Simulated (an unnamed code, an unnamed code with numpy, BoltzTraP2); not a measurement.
## AgI (Iodargyrite): electron mobility, Hellwarth polaron against temperature, fitted and tested on a withheld row

The database entry behind the starting cell is an old determination (1935), so it need not match the best structure at ambient conditions.

System: AgI (Iodargyrite), 2 Ag and 2 I in the cell, space group P6_3mc. Cell as run: a = 4.590, b = 4.590, c = 7.520 Å, angles 90.0, 90.0, 120.0°, 4 atoms. From the study “AgI (Iodargyrite): polar coupling, polarons and model mobilities”.

Method: DFT PBE, scalar-relativistic, plane waves, PAW (unnamed code). Settings shared by all rows: cutoff 420 eV. The relaxation-time mobilities include in-scattering, computed again from the inputs after a first pass without it. The continuum model cannot tell whether a carrier traps itself on a few atoms, as holes do in many halides and oxides. Two models stand side by side: the polaron model dresses the carrier and counts polar modes alone, while the relaxation-time model keeps the bare mass and adds acoustic and impurity scattering, so their mobilities need not agree. Hellwarth's formula also reads low where kT is well under the phonon energy, by about 3kT/2ħω. These are closed-form models on parabolic, isotropic bands, good for trends.

Models at n = N_ionised = 1e16 cm^-3; no intervalley or optical deformation scattering.

Results; the value marked ? is withheld:

| temperature (K) | electron mobility, Hellwarth polaron (cm²/Vs) |
| --- | --- |
| 100 | 1150 |
| 150 | 735 |
| 200 | ? |
| 300 | 437 |
| 400 | 368 |
| 500 | 325 |
| 700 | 272 |

Q: Fit the rows given and predict the electron mobility, Hellwarth polaron at temperature = 200 K.

**Law.** Phonon-limited mobilities often follow a power of the temperature over a limited range, a straight line of ln μ against ln T. Only rows from 200 K up are used. In symbols, ln μ = c0 + c1 ln T, with electron mobility, Hellwarth polaron in cm²/Vs.

**Fit.** Least squares on 4 rows: the means are 6.11525 for ln T and 5.8444 for ln μ; the sums about the means are Sxx = 0.384441 and Sxy = -0.214794. So c1 = Sxy/Sxx = -0.55872 and c0 = 5.8444 − c1 × 6.11525 = 9.2611.

| temperature (K) | ln T | ln μ | computed | fit | computed − fit |
| --- | --- | --- | --- | --- | --- |
| 300 | 5.7038 | 6.0799 | 437 | 434.5 | 2.5 |
| 400 | 5.9915 | 5.9081 | 368 | 370.0 | -2.0 |
| 500 | 6.2146 | 5.7838 | 325 | 326.6 | -1.6 |
| 700 | 6.5511 | 5.6058 | 272 | 270.7 | 1.3 |

The exponent is c1 = -0.559, so μ goes as T^-0.56 over this range.

**Prediction.** At temperature = 200 K, ln T = 5.2983, the fit gives ln μ = 6.3008, so the law predicts 545.0 cm²/Vs. The computed value is 577 cm²/Vs, 32.0 above the prediction (5.9 % of it). The row lies beyond the fitted rows, so this is an extrapolation.

So the prediction fails: the law follows the fitted rows but not this one.

Wall times in the study that this comes from, which may hold more runs than are used here (AgI, 4 atoms), all on 2 threads of AMD EPYC 9R45 (Zen 5), shared host:

| program | run | level | k-mesh | cutoff | dense mesh | runs | wall time |
| --- | --- | --- | --- | --- | --- | --- | --- |
| unnamed code | SCF | PBE | 6×6×4 | 420 eV | – | 1 | 1.5 s |
| unnamed code | relaxation of atoms | PBE | 9×9×4 | 420 eV | – | 1 | 12 s |
| unnamed code | SCF | PBE | 9×9×4 | 420 eV | – | 1 | 6.1 s |
| unnamed code | SCF, dense-mesh levels and bands, from a saved state | PBE | 9×9×4 | 420 eV | 18×18×8 | 1 | 18 s |
| unnamed code | SCF and states at listed k-points, from a saved state | PBE | 9×9×4 | 420 eV | – | 1 | 10 s |
| BoltzTraP2 | BoltzTraP2 interpolation and integration | PBE | – | – | 18×18×8 | 1 | 2.8 s |
| unnamed code | relaxation of atoms and states at listed k-points | PBE | 6×6×4 | 420 eV | – | 6 | 3.5 to 9.5 s each |
| unnamed code | DFPT phonons | PBE | 9×9×4 | 420 eV | – | 1 | 1.8 min |
| unnamed code | SCF | PBE, spin-orbit | 9×9×4 | 420 eV | – | 1 | 21 s |
| unnamed code | SCF, dense-mesh levels and bands, from a saved state | PBE, spin-orbit | 9×9×4 | 420 eV | 12×12×8 | 1 | 82 s |
| unnamed code | SCF and states at listed k-points, from a saved state | PBE, spin-orbit | 9×9×4 | 420 eV | – | 1 | 65 s |
| BoltzTraP2 | BoltzTraP2 interpolation and integration | PBE, spin-orbit | – | – | 12×12×8 | 1 | 2.1 s |

[Hosts, paths, dates, database ids (printed as entryN), source tags and the programs' standing remarks are cut or masked in the printed files.]
